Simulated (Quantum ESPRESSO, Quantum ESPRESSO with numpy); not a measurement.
Entries from a set of simulations; values are calculated unless marked as measured.

```
! title: Band extrema and thermoelectric coefficients of RbBr
! method: DFT PBE, scalar-relativistic, plane waves, PseudoDojo norm-conserving pseudopotentials
! program: Quantum ESPRESSO 7.5 and Quantum ESPRESSO with numpy post-processing
! settings of one run: cutoff 46 Ry, 6×6×6 k-mesh, fixed occupations, 16 bands
! cost: 4 runs, 30 s in all on 4 MPI ranks of Intel Xeon Platinum 8559C (Emerald Rapids), shared host (the runs of this entry)
! notes: The database entry behind the starting cell differs from later determinations by our own check (about 0.5 % short). The valence top is 3-fold degenerate, so holes have several branches whose masses depend on direction. Spin–orbit coupling, left out here, would split a branch off, which lowers the hole density of states and the p-type Seebeck coefficient. Semilocal functionals usually give gaps that are too small, and light masses that are too light along with them. Spin–orbit coupling is left out, which can shift and split bands of the heavier elements.
! gap: 4.365 eV, direct
! valence-band maximum: Γ
! conduction-band minimum: Γ
! electron masses (mₑ): 0.372, 0.372, 0.372
! hole masses along [100], from the top branch down (mₑ): 5.36, 5.36, 0.556
! hole masses along [111], from the top branch down (mₑ): 2.52, 2.52, 0.727
! Seebeck coefficient at 300 K, n-type 1e19 cm⁻³ (x, y, z): -181, -181, -181 µV/K
! Seebeck coefficient at 300 K, p-type 1e19 cm⁻³ (x, y, z): 546, 546, 546 µV/K
CELL_PARAMETERS angstrom
0.00000 3.42700 3.42700
3.42700 0.00000 3.42700
3.42700 3.42700 0.00000
ATOMIC_POSITIONS crystal
Rb 0.00000 0.00000 0.00000
Br 0.50000 0.50000 0.50000
```

[Launcher and loader lines and one remark on files are left out of these logs.]

[Logs are printed without paths, hosts, clocks, repeated set-up lines and the standing remarks that a program may print on its own settings, such as how far it seeks lower states.]

[Hosts, paths, dates, database ids (printed as entryN), source tags and the programs' standing remarks are cut or masked in the printed files.]
